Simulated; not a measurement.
# Angle-resolved view of monolayer T-MgI2, strain +1 %

Aim: the bands that angle-resolved photoemission would see on monolayer T-MgI2, strain +1 %, and the vacuum level. Spin–orbit coupling is left out of the bands unless a step names it.

Method: DFT, PBEsol, plane-wave PAW, scalar-relativistic; PAW set soft_1.

## (1) The starting structure

The cell holds 3 atoms: 2 I and 1 Mg. Its edges and angles: a = 4.181 Å, b = 4.181 Å, c = 18.440 Å, α = 90.0°, β = 90.0°, γ = 120.0°. It derives from MgI2. How the cell was made: sheets cut from a layered crystal; 1 sheet; biaxial strain (%): 1. Regions: L1, 1 atom (1 I); L2, 1 atom (1 Mg); L3, 1 atom (1 I). Vacuum lies along c.

## (2) Relaxation

The cut or typed positions aren't at rest, and spectra shift with geometry, so the relaxation comes first. A dispersion term is on.

The input, input.yaml:

```yaml
crystal:
  lattice:
    - [4.1814, 0.0, 0.0]
    - [-2.0907, 3.6211986237, 0.0]
    - [0.0, 0.0, 18.44]
  atoms:
    - { symbol: I, position: [0.333333333, 0.666666667, 0.593275488] }
    - { symbol: Mg, position: [0.0, 0.0, 0.5] }
    - { symbol: I, position: [0.666666667, 0.333333333, 0.406724512] }
kpoints:
  mp_grid: { grid: [6, 6, 1] }
scf:
  occupations: { method: fermi_dirac, width: 0.02 }
  n_extra_bands: 8
hamiltonian:
  xc: pbesol
  pseudopotentials: { kind: paw, paw: { folder: soft_1 }, xc_functional: pbe }
  dispersion: d3bj
output:
  forces: true
  write_potential: true
  volumetric_format: []
relax:
  f_tol: 0.03
  max_steps: 45
```

Started as:

```
dft run input.yaml --threads 4 --pin off --max-ram 11264MiB --backend cpu --events-out ev --progress --plain --runs-dir out
```

Numbers of over 12 decimals in the logs are rounded to 6 here.

The log of the run:

```text
scf.n_extra_bands = 8 over 22 filled bands (N_el = 44.0): the run solves 30 bands
Engine: dft, aarch64-unknown-linux-gnu
Pseudopotentials: kind: paw
Pseudopotential: I, paw, valence charge 17, recommended cutoff 420 eV (normal), soft_1/I.paw
Pseudopotential: Mg, paw, valence charge 10, recommended cutoff 420 eV (normal), soft_1/Mg.paw
Functional definition: PBEsol
  exchange = pbesol_x
  correlation = pbesol_c
Crystal: 3 atoms, lattice volume = 279.213 Å³
Basis set: ecut = 420 eV, 5383 PW (Γ), exchange–correlation on 60×60×250 points (8 copies of the dense FFT grid, shifted against one another)
Bands: 30, of which v1, the nominal top of the filled ones, is band 22 counted from 1 (21 counted from 0)
Symmetry: 12 space group operations
Space group: P-3m1 (ITA 164), of the structure as read, at distance tolerance 6.5e-5 Å
k-points: 7 of 36
Non-local potential: I, projectors of the file, l = 0: 2, l = 1: 2, l = 2: 2, l = 3: 1
Non-local potential: Mg, projectors of the file, l = 0: 3, l = 1: 2, l = 2: 1
PAW form: soft (Blöchl's): semilocal exchange-correlation on the pseudo side does not see the compensation charge
PAW frozen core: I, regenerated for the run's functional, and the local potential with it (the file was generated under x = pbe(κ = 0.804, μ = 0.219515), c = pbe(β = 0.066725))
PAW frozen core: Mg, regenerated for the run's functional, and the local potential with it (the file was generated under x = pbe(κ = 0.804, μ = 0.219515), c = pbe(β = 0.066725))
PAW one-centre angular grid: I, 590 points (default); XC on 64 Gauss nodes
PAW one-centre angular grid: Mg, 110 points (default); XC on 64 Gauss nodes
Initial density: superposition of atomic densities (neutral atoms: chi_scale 0, normalization atom)
Initial wavefunctions: pseudopotential atomic-orbital guess
Functional: x = pbesol(κ = 0.804, μ = 0.123457), c = pbesol(β = 0.046)
iter 1 solved again at ethr=1.47e-3 eV; its pass at ethr=3.10e-3 eV (dr2=6.45e-1 eV) is discarded
SCF iter   1: F=—  HF=-16780.711456 eV  |F-HF|=—  |Δ(HF+E_count)|=         —  Δρ=1.00e-2  dr2=5.95e-1  ethr=1.47e-3  ⟨swp⟩=1.6  Hψ=1512  notcnv=0
preconditioner: auto → Resta (q_TF=auto, 2.005 Å⁻¹)  ε∞=1.7  [insulator: Δε(μ)=3.929 eV  Ē_g=10.885 eV  σ=0.020 eV  W_gap=1.00  n_scr=40 (ndim 8)  ℏωp=8.9 eV  f_vac=0.618  D(μ)=0.00/eV (n_scr^D=0)  ε∞_Penn≈1.7  vacuum switching on, ρ_ref=8.6e-3 e/Å³]
SCF iter   2: F=—  HF=-16780.552842 eV  |F-HF|=—  |Δ(HF+E_count)|=   1.59e-1  Δρ=4.88e-3  dr2=9.42e-2  ethr=1.35e-3  ⟨swp⟩=3.1  Hψ=341  notcnv=0
SCF iter   3: F=—  HF=-16780.536928 eV  |F-HF|=—  |Δ(HF+E_count)|=   1.59e-2  Δρ=1.66e-3  dr2=1.60e-2  ethr=2.14e-4  ⟨swp⟩=3.7  Hψ=364  notcnv=0
SCF iter   4: F=—  HF=-16780.534411 eV  |F-HF|=—  |Δ(HF+E_count)|=   2.52e-3  Δρ=5.75e-4  dr2=9.32e-4  ethr=3.64e-5  ⟨swp⟩=4.7  Hψ=426  notcnv=0
SCF iter   5: F=—  HF=-16780.534439 eV  |F-HF|=—  |Δ(HF+E_count)|=   2.74e-5  Δρ=1.29e-4  dr2=2.89e-5  ethr=2.12e-6  ⟨swp⟩=2.0  Hψ=256  notcnv=0
SCF iter   6: F=-16780.534453 eV  HF=-16780.534453 eV  |F-HF|=3.80e-7  |Δ(HF+E_count)|=   1.38e-5  Δρ=1.73e-5  dr2=5.49e-7  ethr=5.11e-8  ⟨swp⟩=12.0  Hψ=1710  notcnv=0
SCF 1 converged in 6 iterations: F = -16780.534453 eV  dr2 = 5.49e-7
  greatest PAW one-centre occupation: 1.000 electrons in one spin orbital (limit 2), on the Mg atom at site 1 (counted from 0), in its partial waves of l = 0
relax step   1: F+E_penalty+E_count = -16780.53445310 eV  Δ(F+E_penalty+E_count) = +0.000e0 eV  max|allowed force component| = 3.695e-1 eV/Å  Δτ_max = 0.0000 Å  (6 SCF iters, dr2 threshold 2.25e-5 eV, accepted)
Initial density: handed on by an earlier stage of this run
Initial wavefunctions: those handed on with the density
iter 1 solved again at ethr=3.50e-5 eV; its pass at ethr=3.10e-3 eV (dr2=1.54e-2 eV) is discarded
SCF iter   1: F=—  HF=-16780.562683 eV  |F-HF|=—  |Δ(HF+E_count)|=         —  Δρ=2.34e-3  dr2=2.77e-2  ethr=3.50e-5  ⟨swp⟩=3.0  Hψ=1005  notcnv=0  defer=21
eigensolver tolerance schedule calibrated: the retry pair's looser diagonalisation under-reported the residual by θ = 0.44 (0.23/decade); ethr = c·dr2/N_el runs at the constant in force after the calibration composes with the one it found (an armed cap, an earlier calibration), c = 1.9e-2
preconditioner: auto → Resta (q_TF=auto, 2.005 Å⁻¹)  ε∞=1.7  [insulator: Δε(μ)=3.674 eV  Ē_g=10.803 eV  σ=0.020 eV  W_gap=1.00  n_scr=40 (ndim 8)  ℏωp=8.9 eV  f_vac=0.637  D(μ)=0.00/eV (n_scr^D=0)  ε∞_Penn≈1.7  vacuum switching on, ρ_ref=8.5e-3 e/Å³]
SCF iter   2: F=—  HF=-16780.556133 eV  |F-HF|=—  |Δ(HF+E_count)|=   6.55e-3  Δρ=9.62e-4  dr2=2.78e-3  ethr=1.21e-5  ⟨swp⟩=4.0  Hψ=441  notcnv=0  defer=21
SCF iter   3: F=—  HF=-16780.555605 eV  |F-HF|=—  |Δ(HF+E_count)|=   5.27e-4  Δρ=4.79e-4  dr2=5.67e-4  ethr=1.21e-6  ⟨swp⟩=2.1  Hψ=378  notcnv=0  defer=21
SCF iter   4: F=—  HF=-16780.555530 eV  |F-HF|=—  |Δ(HF+E_count)|=   7.57e-5  Δρ=5.87e-5  dr2=1.01e-5  ethr=2.48e-7  ⟨swp⟩=3.0  Hψ=412  notcnv=0  defer=21
SCF iter   5: F=-16780.555533 eV  HF=-16780.555533 eV  |F-HF|=2.06e-7  |Δ(HF+E_count)|=   3.41e-6  Δρ=1.02e-5  dr2=2.85e-7  ethr=3.73e-9  ⟨swp⟩=11.7  Hψ=1407  notcnv=0
SCF 2 converged in 5 iterations: F = -16780.555533 eV  dr2 = 2.85e-7
relax step   2: F+E_penalty+E_count = -16780.55553344 eV  Δ(F+E_penalty+E_count) = -2.108e-2 eV  max|allowed force component| = 2.172e-1 eV/Å  Δτ_max = 0.1224 Å  (5 SCF iters, dr2 threshold 8.53e-6 eV, accepted)
SCF iter   1: F=—  HF=-16780.565472 eV  |F-HF|=—  |Δ(HF+E_count)|=         —  Δρ=8.75e-4  dr2=3.63e-3  ethr=9.35e-5  ⟨swp⟩=6.1  Hψ=641  notcnv=0  defer=21
preconditioner: auto → Resta (q_TF=auto, 2.005 Å⁻¹)  ε∞=1.7  [insulator: Δε(μ)=3.682 eV  Ē_g=10.741 eV  σ=0.020 eV  W_gap=1.00  n_scr=40 (ndim 8)  ℏωp=8.9 eV  f_vac=0.631  D(μ)=0.00/eV (n_scr^D=0)  ε∞_Penn≈1.7  vacuum switching on, ρ_ref=8.4e-3 e/Å³]
SCF iter   2: F=—  HF=-16780.564748 eV  |F-HF|=—  |Δ(HF+E_count)|=   7.24e-4  Δρ=3.84e-4  dr2=3.87e-4  ethr=8.25e-6  ⟨swp⟩=3.0  Hψ=351  notcnv=0  defer=21
SCF iter   3: F=—  HF=-16780.564548 eV  |F-HF|=—  |Δ(HF+E_count)|=   2.00e-4  Δρ=1.88e-4  dr2=8.22e-5  ethr=8.79e-7  ⟨swp⟩=2.0  Hψ=230  notcnv=0  defer=21
SCF iter   4: F=-16780.564542 eV  HF=-16780.564542 eV  |F-HF|=3.58e-7  |Δ(HF+E_count)|=   6.22e-6  Δρ=2.32e-5  dr2=1.61e-6  ethr=6.70e-9  ⟨swp⟩=10.9  Hψ=1592  notcnv=0
SCF 3 converged in 4 iterations: F = -16780.564542 eV  dr2 = 1.61e-6
relax step   3: F+E_penalty+E_count = -16780.56454242 eV  Δ(F+E_penalty+E_count) = -9.009e-3 eV  max|allowed force component| = 2.328e-2 eV/Å  Δτ_max = 0.0472 Å  (4 SCF iters, dr2 threshold 2.95e-6 eV, accepted)
iter 1 solved again at ethr=3.68e-9 eV; its pass at ethr=3.10e-3 eV (dr2=1.62e-6 eV) is discarded
SCF iter   1: F=—  HF=-16780.564548 eV  |F-HF|=—  |Δ(HF+E_count)|=         —  Δρ=2.32e-5  dr2=1.62e-6  ethr=3.68e-9  ⟨swp⟩=1.0  Hψ=588  notcnv=0  defer=21
preconditioner: auto → Resta (q_TF=auto, 2.005 Å⁻¹)  ε∞=1.7  [insulator: Δε(μ)=3.662 eV  Ē_g=10.739 eV  σ=0.020 eV  W_gap=1.00  n_scr=40 (ndim 8)  ℏωp=8.9 eV  f_vac=0.631  D(μ)=0.00/eV (n_scr^D=0)  ε∞_Penn≈1.7  vacuum switching on, ρ_ref=8.4e-3 e/Å³]
SCF iter   2: F=—  HF=-16780.564542 eV  |F-HF|=—  |Δ(HF+E_count)|=   6.02e-6  Δρ=1.29e-5  dr2=4.94e-7  ethr=3.68e-9  ⟨swp⟩=1.1  Hψ=190  notcnv=0  defer=21
SCF iter   3: F=—  HF=-16780.564543 eV  |F-HF|=—  |Δ(HF+E_count)|=   2.65e-7  Δρ=3.71e-6  dr2=1.34e-7  ethr=1.12e-9  ⟨swp⟩=2.0  Hψ=228  notcnv=0  defer=21
SCF iter   4: F=-16780.564543 eV  HF=-16780.564543 eV  |F-HF|=1.08e-9  |Δ(HF+E_count)|=   2.19e-8  Δρ=6.29e-7  dr2=1.30e-9  ethr=2.27e-10  ⟨swp⟩=10.0  Hψ=1203  notcnv=0
SCF 4 converged in 4 iterations: F = -16780.564543 eV  dr2 = 1.30e-9
relax step   4: F+E_penalty+E_count = -16780.56454258 eV  Δ(F+E_penalty+E_count) = -1.674e-7 eV  max|allowed force component| = 2.307e-2 eV/Å  Δτ_max = 0.0000 Å  (4 SCF iters, accepted)
NSCF: frozen V_eff on 7 k-points
the band table was solved once a step of the walk had ended and its energy, with any forces and stress, was formed, with the checks that follow a solve (1418 applications of the Hamiltonian). They found nothing against the state; the energy, forces and stress were not computed again (output.eigenvalues in the input reference)
SCF converged after 4 iterations
Free energy (F): -16780.564543 eV
Harris-Foulkes:  -16780.564543 eV  (|F-HF|=1.08e-9)
Internal energy: -16780.564543 eV  (E = F + TS)
E sigma→0 (E₀):  -16780.564543 eV
Fermi energy:    -0.545096 eV
--- Per-component energies (eV) ---
  E_band       = -1434.637084
  E_kinetic    = 389.538183
  E_local      = -23942.581308  (includes V_loc(G=0)·N_el)
  E_nonlocal   = 432.251950
  E_hartree    = 11323.239127
  E_xc         = -240.484382
  E_vxc        = -255.617925  (∫ρ·V_xc dr)
  E_paw        = -9699.808841  (= ΣΔE_a)
  E_vpaw       = -704.700094  (= ΣTr[D̂ρ^β])
  E_aug_tail   = -0.005093  (compensation charges beyond the density's cutoff)
  E_ewald      = 4956.975390
  E_disp       = -0.572704  (pairwise vdW)
  E_core_change = 0.883134  (= ΣΔE_core)
  E_smearing   = -0.000000  (= −TS)
  E_closure    = -0.000000  (closes the sum)
  Σ components = -16780.564543   (vs F -16780.564543, Δ=0.00e0)
--- Forces (eV/Å), atoms counted from 1 ---
  atom   1  I      0.00000000     0.00000000    -0.02307319
  atom   2  Mg     0.00000000    -0.00000000     0.00000000
  atom   3  I     -0.00000000    -0.00000000     0.02307319
  max |Σ_I F_I| component: 4.63e-18 eV/Å
--- Band table (eV; the first three rows and the last of 7) ---
  k-point 0: bands = [... 18 lower, -2.6706, -2.6706, -2.3725, -2.3725, 1.6665, 2.4331, 3.7645, 3.8652, ... 4 higher]
  k-point 1: bands = [... 18 lower, -3.1265, -2.9637, -2.7898, -2.4457, 2.3287, 3.0768, 3.7789, 3.9011, ... 4 higher]
  k-point 2: bands = [... 18 lower, -3.7986, -3.3844, -2.8496, -2.6738, 1.7104, 3.1246, 3.7086, 4.6870, ... 4 higher]
  k-point 6: bands = [... 18 lower, -4.7909, -4.2337, -3.0527, -3.0527, 2.1751, 4.2144, 4.2144, 5.5368, ... 4 higher]
--- Relaxed structure (4 steps of the walk, 4 accepted, 0 SCFs on fresh bases) ---
  F+E_penalty+E_count = -16780.56454258 eV   max|allowed force component| = 2.307e-2 eV/Å
  atoms:
    - { symbol: I, position: [0.333333, 0.666667, 0.589194] }
    - { symbol: Mg, position: [0, 0, 0.5] }
    - { symbol: I, position: [0.666667, 0.333333, 0.410806] }
```

The job ended after 3.7 s (4 threads of Arm Neoverse V1, shared host; peak memory 0.53 GiB).

Step by step:

```tsv
step	energy less that of the first step (eV)	largest force component (eV/Å)
1	0.0000	0.3695
2	-0.0211	0.2172
3	-0.0301	0.0233
4	-0.0301	0.0231
```

The run keeps the 12 symmetry operations that it works with, so distortions that break them were not tested.

The atoms that moved most (Å):

```tsv
atom	dx	dy	dz	length
I3	0.000	0.000	0.075	0.075
I1	0.000	0.000	-0.075	0.075
```

Final coordinates:

```xyz
3
Lattice="4.1814 0.0000 0.0000 -2.0907 3.6212 0.0000 0.0000 0.0000 18.4400" Properties=species:S:1:pos:R:3
I     0.0000    2.4141   10.8647
Mg    0.0000    0.0000    9.2200
I     2.0907    1.2071    7.5753
```

Numbers from this step:

| Item | Value |
| --- | --- |
| free energy | -16780.5645 eV |
| Fermi energy | -0.5451 eV |
| symmetry operations | 12 |
| gap on the k-mesh | 3.662 eV |
| ionisation potential, upper face | 6.494 eV |
| upper vacuum level less the lowest empty level (Kohn–Sham affinity) | 2.833 eV |
| ionisation potential, lower face | 6.494 eV |

The relaxation ends 10 meV an atom lower, with a largest force component of 0.023 eV/Å.

[end of part 1 of 2]

[Logs are printed without paths, hosts, clocks, repeated set-up lines and the standing remarks that a program may print on its own settings, such as how far it seeks lower states.]

[Hosts, paths, dates, database ids (printed as entryN), source tags and the programs' standing remarks are cut or masked in the printed files.]

[Maps of the electrostatic potential energy from the program leave out the sawtooth potential of an applied field or a dipole correction, so their vacuum need not be flat; work functions include it.]
